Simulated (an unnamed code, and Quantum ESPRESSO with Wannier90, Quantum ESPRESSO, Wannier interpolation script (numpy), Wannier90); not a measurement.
# ZrTi in the unnamed code and in Quantum ESPRESSO with Wannier90

Aim: run one cell of ZrTi through two programs and see how far the Hall conductivities agree.

Main program and level: unnamed code, and Quantum ESPRESSO with Wannier90; PBE, plane waves, spinors with spin–orbit coupling; Wannier interpolation.

This is a report of a sequence of runs, with most program output left out.

### 1. Set-up

The structure is tetragonal, space group P4/mmm (No. 123). The conventional cell has a = 3.112 Å, b = 3.112 Å, c = 4.198 Å, α = 90.00°, β = 90.00°, γ = 90.00°. Nearest to Zr lie 8 Ti at 3.04 Å and 4 Zr at 3.11 Å. Nearest to Ti lie 8 Zr at 3.04 Å and 4 Ti at 3.11 Å. Farther neighbours are not listed.

The cell is taken from the Materials Project. The cell comes from a database of computed structures and need not be a phase that has been made.

### 2. The state with spin–orbit coupling, the unnamed code

A spin Hall current needs spin–orbit coupling here, so the states are spinors from the start. The run fixes the density and the energy scale for the windows of the Wannier step. A path through the zone is solved too, as a test for the model.

Input file input.yaml:

```yaml
crystal:
  lattice:
    - [3.111935, 0.0, 0.0]
    - [0.0, 3.111935, 0.0]
    - [0.0, 0.0, 4.197765]
  atoms:
    - { symbol: Zr, position: [0.5, 0.5, 0.5] }
    - { symbol: Ti, position: [0.0, 0.0, 0.0] }
kpoints:
  mp_grid: { grid: [7, 7, 5] }
  band_path:
    path:
      - [0.0, 0.0, 0.0]
      - [0.0, 0.5, 0.0]
      - [0.5, 0.5, 0.0]
      - [0.0, 0.0, 0.0]
      - [0.0, 0.0, 0.5]
      - [0.0, 0.5, 0.5]
    npoints: 15
scf:
  occupations: { method: fermi_dirac, width: 0.05 }
  n_extra_bands: 30
  max_iter: 120
hamiltonian:
  xc: pbe
  pseudopotentials: { kind: nc_fr }
magnetization:
  noncollinear: true
  spin_orbit: true
basis:
  ecutwfc: 910.0
output:
  write_bands: true
  eigenvalues: true
checkpoint:
  write: ck
```

Launch:

```bash
dft run input.yaml --threads 2 --pin off --max-ram 6144MiB --backend cpu --events-out ev --progress --plain --runs-dir out
```

Run time: 31 s. Hardware: 2 threads of Arm Neoverse V2, shared host; peak memory 0.69 GiB.

Read from the output:

```yaml
fermi_energy: 13.68 eV
```

The run, held to time reversal, converged; its Fermi energy lies at 13.68 eV on this program's zero.

The cutoff lies under the one recommended for these potentials, to save time; total energies need not be converged at it.

### 3. Wannier functions

The dense sums are done on a tight-binding model made from this coarse mesh. The frozen window covers the Fermi energy, where the model has to be best; the outer window reaches high to give the trial orbitals states to project on.

Trial orbitals: Zr 5s, Zr 5p, Zr 4d, Ti 4s, Ti 4p and Ti 3d (36 spinor functions). The windows are counted from the Fermi energy of the run before: outer to 33.4 eV above it, frozen to 3.0 eV.

input.yaml, the sections that differ from step 2:

```yaml
kpoints:
  mp_grid: { grid: [7, 7, 5] }
checkpoint:
  read: ck
  post_process_only: true
output:
  wannier:
    kmesh: [5, 5, 3]
    projections:
      - { species: Zr, l: s, shell: 5 }
      - { species: Zr, l: p, shell: 5 }
      - { species: Zr, l: d, shell: 4 }
      - { species: Ti, l: s, shell: 4 }
      - { species: Ti, l: p, shell: 4 }
      - { species: Ti, l: d, shell: 3 }
    seedname: w
    disentanglement: { window: [7.78, 47.09], frozen_window: [7.78, 16.68] }
# crystal, scf, hamiltonian, magnetization, basis: as in step 2
```

Elapsed: 87 s, on 2 threads; peak memory 1.2 GiB; 2.8 min of CPU time.

The run warns that some states missed the solver's threshold; the test on the path below shows whether that reached the model.

The run wrote the overlaps, projections and energies for the next step.

### 4. Sums over the zone

The spin Berry curvature peaks sharply where spin–orbit coupling splits states near the Fermi energy, so the sum is repeated on finer meshes, and a temperature smooths the occupation step.

A script picks the subspace from the projections, lowers the spread by a short descent, and takes spin and orbital operators from the orthonormalised projections. Pairs of states closer than 0.02 eV are damped in the spin and orbital sums (the key broadening serves the optics alone). Meshes are rounded to multiples of the Wannier mesh, and the results are averaged over the point group, which imposes its zeros and equalities. The tops of the windows are set anew from the energies on the Wannier mesh. The key l_leaves_out drops the listed p shells from the orbital operator. 

Input file berry.in:

```
seed = w
model = projections
fermi_energy = 13.68213
temperature = 100
threads = 2
electrons = 8
meshes = 25 25 15  50 50 30  70 70 42
reduce_mesh = true
outer_window = 7.78 46.75
frozen_window = 7.78 16.68
subspace_iterations = 15
spread_steps = 150
start = atomic
l_leaves_out = 2 5  # p shells of the metals
broadening = 0.2
bands_file = bands.tsv
path = 0 0 0  0 0.5 0  0.5 0.5 0  0 0 0  0 0 0.5  0 0.5 0.5
check_window = 1.5
```

Launch:

```bash
python berry.py berry.in
```

It took 76 s on 2 threads; peak memory 0.45 GiB.

The model follows the run's bands within 1.5 eV of the Fermi energy to 27 meV r.m.s. and 145 meV at worst, inside the 50 and 400 meV that were set as limits.

On the meshes from coarse to fine the spin Hall component z:xy at 100 K reads -85, -20 and -38 (hbar/e) S/cm. The last step changes it by about 49 %, so the sum is not converged.

T = 100 K, mesh [70, 70, 42]. Table of spin Hall conductivity by shift of the Fermi energy, zero at the neutral filling; values in (hbar/e) S/cm:

| shift of the Fermi energy (eV) | z:xy | x:yz | y:zx |
| --- | --- | --- | --- |
| -1.50 | 80.3 | -51.7 | -29.8 |
| -1.35 | 135 | 41.5 | 117 |
| -1.20 | 895 | 274 | 328 |
| -1.05 | 63.4 | 60.3 | 78.5 |
| -0.95 | 28.9 | 64.7 | 80.2 |
| -0.80 | 40.9 | 122 | 144 |
| -0.65 | 69.1 | 212 | 219 |
| -0.50 | -58.6 | -8.9 | 11.5 |
| -0.35 | -50 | 169 | 190 |
| -0.20 | 45.9 | 87.3 | 91.4 |
| -0.05 | -33.3 | 151 | 146 |
| 0.00 | -38.5 | 126 | 120 |
| 0.05 | -30 | 82.6 | 70.9 |
| 0.20 | -18.9 | 77.4 | 41 |
| 0.35 | 59.4 | 21.5 | -27.8 |
| 0.50 | -64.7 | -131 | -150 |
| 0.65 | -343 | -238 | -233 |
| 0.80 | -378 | -232 | -248 |
| 0.95 | -444 | -255 | -294 |
| 1.05 | -543 | -292 | -328 |
| 1.20 | -517 | -339 | -335 |
| 1.35 | -22.3 | -374 | -398 |
| 1.50 | -169 | -192 | -194 |

### 5. The state with spin–orbit coupling, Quantum ESPRESSO

The second program starts from the same cell.

Input file scf.in:

```
&control
  calculation = 'scf', prefix = 'w', outdir = './tmp', pseudo_dir = './pseudo'
/
&system
  ibrav = 0, nat = 2, ntyp = 2
  ecutwfc = 57
  occupations = 'smearing', smearing = 'fd', degauss = 0.003675
  nbnd = 55
  noncolin = .true., lspinorb = .true.
/
&electrons
  conv_thr = 1e-09, mixing_beta = 0.4, mixing_mode = 'plain', electron_maxstep = 100
/
CELL_PARAMETERS angstrom
 3.11193500 0.00000000 0.00000000
 0.00000000 3.11193500 0.00000000
 0.00000000 0.00000000 4.19776500
ATOMIC_SPECIES
 Zr 1.0 Zr.upf
 Ti 1.0 Ti.upf
ATOMIC_POSITIONS crystal
 Zr 0.50000000 0.50000000 0.50000000
 Ti 0.00000000 0.00000000 0.00000000
K_POINTS automatic
 9 9 6 0 0 0
```

Launch:

```bash
OMP_NUM_THREADS=1 mpirun -n 2 pw.x -nk 2 -in scf.in > scf.out
```

Numbers from this step:

```yaml
fermi_energy: 13.71 eV
```

The run, held to time reversal, converged; its Fermi energy lies at 13.71 eV on this program's zero.

### 6. Non-self-consistent run

This interface needs every point of a uniform mesh, without symmetry, and many empty states for the outer window.

Input file nscf.in:

```
&control
  calculation = 'nscf', prefix = 'w', outdir = './tmp', pseudo_dir = './pseudo', verbosity = 'low'
/
&system
  ibrav = 0, nat = 2, ntyp = 2
  ecutwfc = 57
  occupations = 'smearing', smearing = 'fd', degauss = 0.003675
  nbnd = 90
  noncolin = .true., lspinorb = .true.
  nosym = .true., noinv = .true.
/
&electrons
  conv_thr = 1e-09, mixing_beta = 0.4, mixing_mode = 'plain', electron_maxstep = 100, diago_full_acc = .true.
/
CELL_PARAMETERS angstrom
 3.11193500 0.00000000 0.00000000
 0.00000000 3.11193500 0.00000000
 0.00000000 0.00000000 4.19776500
ATOMIC_SPECIES
 Zr 1.0 Zr.upf
 Ti 1.0 Ti.upf
ATOMIC_POSITIONS crystal
 Zr 0.50000000 0.50000000 0.50000000
 Ti 0.00000000 0.00000000 0.00000000
K_POINTS crystal
75
 0.0000000000 0.0000000000 0.0000000000 0.01333333
 0.0000000000 0.0000000000 0.3333333333 0.01333333
 0.0000000000 0.0000000000 0.6666666667 0.01333333
 ... (the rest of the uniform mesh)
```

Launch:

```bash
OMP_NUM_THREADS=1 mpirun -n 2 pw.x -nk 2 -in nscf.in > nscf.out
```

### 7. Overlaps, projections and spin matrices

Overlaps between neighbouring points give spreads and the position operator; the spin matrices serve the spin current.

Input file pw2wan.in:

```
&inputpp
  outdir = './tmp', prefix = 'w', seedname = 'w'
  write_mmn = .true., write_amn = .true., write_spn = .true., spn_formatted = .true.
/
```

Launch:

```bash
OMP_NUM_THREADS=1 mpirun -n 2 pw2wannier90.x -in pw2wan.in > pw2wannier90.out
```

### 8. Wannier90

Wannier90 first disentangles the subspace, then fixes the gauge.

Input file w.win:

```
num_wann = 36
num_bands = 74
exclude_bands = 1-16
dis_win_max = 48.58
dis_froz_max = 16.71
dis_num_iter = 200
dis_conv_tol = 1e-7
dis_mix_ratio = 0.8
num_iter = 200
conv_tol = 1e-6
conv_window = 4
num_print_cycles = 50
guiding_centres = true
spinors = true
spn_formatted = true
write_u_matrices = true
begin projections
f=0.500000,0.500000,0.500000:s;p;d
f=0.000000,0.000000,0.000000:s;p;d
end projections
begin unit_cell_cart
ang
 3.11193500 0.00000000 0.00000000
 0.00000000 3.11193500 0.00000000
 0.00000000 0.00000000 4.19776500
end unit_cell_cart
begin atoms_frac
Zr 0.50000000 0.50000000 0.50000000
Ti 0.00000000 0.00000000 0.00000000
end atoms_frac
mp_grid = 5 5 3
begin kpoints
 0.0000000000 0.0000000000 0.0000000000
 0.0000000000 0.0000000000 0.3333333333
 0.0000000000 0.0000000000 0.6666666667
 ... (the rest of the uniform mesh)
end kpoints
```

Launch:

```bash
OMP_NUM_THREADS=1 mpirun -n 2 wannier90.x w > wannier90.out
```

Numbers from this step:

* gauge-invariant spread: 36.07 Å²
* diagonal spread: 0.007587 Å²
* off-diagonal spread: 7.939 Å²
* total spread: 44.02 Å²

Interpolated by postw90 (geninterp) along a path through the zone, the model misses the run's bands near the Fermi energy by 20 meV r.m.s. (93 meV at most).

### 9. Berry-phase sums

The same sums are made on Wannier90's model.

A script takes Wannier90's subspace and gauge as they are, with no iterations of its own, and reads the exact spin matrices. Pairs of states closer than 0.02 eV are damped in the spin and orbital sums (the key broadening serves the optics alone). Meshes are rounded to multiples of the Wannier mesh, and the results are averaged over the point group, which imposes its zeros and equalities. The key l_leaves_out drops the listed p shells from the orbital operator. 

Input file berry.in:

```
seed = w
model = wannier90
reduce_mesh = true
fermi_energy = 13.70812
temperature = 100
threads = 2
electrons = 8
meshes = 25 25 15  50 50 30  70 70 42
outer_window = 7.73 48.58
frozen_window = 7.73 16.71
l_leaves_out = 2 5  # p shells of the metals
broadening = 0.05
```

Launch:

```bash
python berry.py berry.in
```

Wall time 1.9 min (2 threads); peak memory 2.1 GiB; 3.6 min of CPU time.

The model follows the run's bands within 1.5 eV of the Fermi energy to 20 meV r.m.s. and 93 meV at worst, inside the 50 and 400 meV that were set as limits.

On the meshes from coarse to fine the spin Hall component z:xy at 100 K reads -117, -35 and -54 (hbar/e) S/cm. The last step changes it by about 35 %, so the sum is not converged.

### 10. The two chains compared

Potentials: norm-conserving in the unnamed code, norm-conserving in Quantum ESPRESSO (the same PseudoDojo files). Cutoffs 910 and 775.5 eV, self-consistent meshes 7×7×5 and 9×9×6, smearing 0.05 and 0.05 eV.

| quantity | unnamed code | Quantum ESPRESSO |
| --- | --- | --- |
| spin Hall conductivity ((hbar/e) S/cm) | -38 | -54 |
| miss along the path near the Fermi energy, r.m.s. (eV) | 0.02725 | 0.0205 |

The runs together, line z:xy. The spin Hall conductivity, z:xy by shift of the Fermi energy, zero at the neutral filling; values in (hbar/e) S/cm:

| shift of the Fermi energy (eV) | unnamed code | Quantum ESPRESSO |
| --- | --- | --- |
| -1.50 | 80.3 | 86.8 |
| -1.40 | 99.8 | 106 |
| -1.30 | 254 | 270 |
| -1.20 | 895 | 739 |
| -1.10 | 122 | 104 |
| -1.00 | 43.1 | 47.3 |
| -0.90 | 30.8 | 46.9 |
| -0.80 | 40.9 | 82.1 |
| -0.65 | 69.1 | 99.8 |
| -0.55 | -2.3 | -39.2 |
| -0.45 | -134 | -192 |
| -0.35 | -50 | -95.7 |
| -0.25 | 43.5 | 6.2 |
| -0.15 | 18.1 | 1.3 |
| -0.05 | -33.3 | -49 |
| 0.00 | -38.5 | -53.7 |
| 0.05 | -30 | -43.6 |
| 0.15 | -14.8 | -35.1 |
| 0.25 | -2.3 | -18.1 |
| 0.35 | 59.4 | 64.4 |
| 0.45 | -20.9 | -25.7 |
| 0.55 | -147 | -162 |
| 0.65 | -343 | -326 |
| 0.80 | -378 | -401 |
| 0.90 | -397 | -397 |
| 1.00 | -551 | -495 |
| 1.10 | -534 | -493 |
| 1.20 | -517 | -460 |
| 1.30 | -174 | -236 |
| 1.40 | -29.6 | -9.2 |
| 1.50 | -169 | -126 |

### 11. What came out

```yaml
spin_hall_conductivity_dft: -38 (hbar/e) S/cm
spin_hall_conductivity_quantum_espresso: -54 (hbar/e) S/cm
```

The spin Hall conductivities, -38 and -54, differ by 30 % of the larger, which lies inside the last mesh step of the sums (19), so no difference between the programs is shown. In doubt for the unnamed code: the spin Hall value (not converged in the mesh; on the coarsest mesh the averaging over the point group removed a part that isn't small against it). In doubt for Quantum ESPRESSO: the spin Hall value (not converged in the mesh; on the coarsest mesh the averaging over the point group removed a part that isn't small against it). Over the scan the two curves (z:xy) lie furthest apart at a shift of -1.20 eV (895 against 739), which is 17 % of the larger curve's peak; it is a single point of the scan and may be an artefact of the mesh. Both models are summed by one script on like meshes, so this tests the states and the Wannier functions, not the sum. The spin operators differ too: projected for the unnamed code, exact for Quantum ESPRESSO. postw90, at 0 K, on coarse meshes and at the typed Fermi energy, gives a spin Hall component z:xy of -36.6 on 15×15×9; sums at 0 K on such meshes scatter, so these are rough checks. Only the intrinsic part is computed; wherever there are carriers, scattering adds side-jump and skew parts of either sign. The cell comes from a database of computed structures and need not be a phase that has been made.

[Logs and program files are shortened in this print: banners, set-up blocks, solver, clock and traceback lines can be left out without a mark of their own.]

[Logs are printed without paths, hosts, clocks, repeated set-up lines and the standing remarks that a program may print on its own settings, such as how far it seeks lower states.]

[Hosts, paths, dates, database ids (printed as entryN), source tags and the programs' standing remarks are cut or masked in the printed files.]

[Where a cell is said to come from a database of computed structures, the database is the Materials Project.]

[Lattice constants of own cells that a recipe calls measured were typed without a cited source.]

[This study's Quantum ESPRESSO runs used version 7.5.]
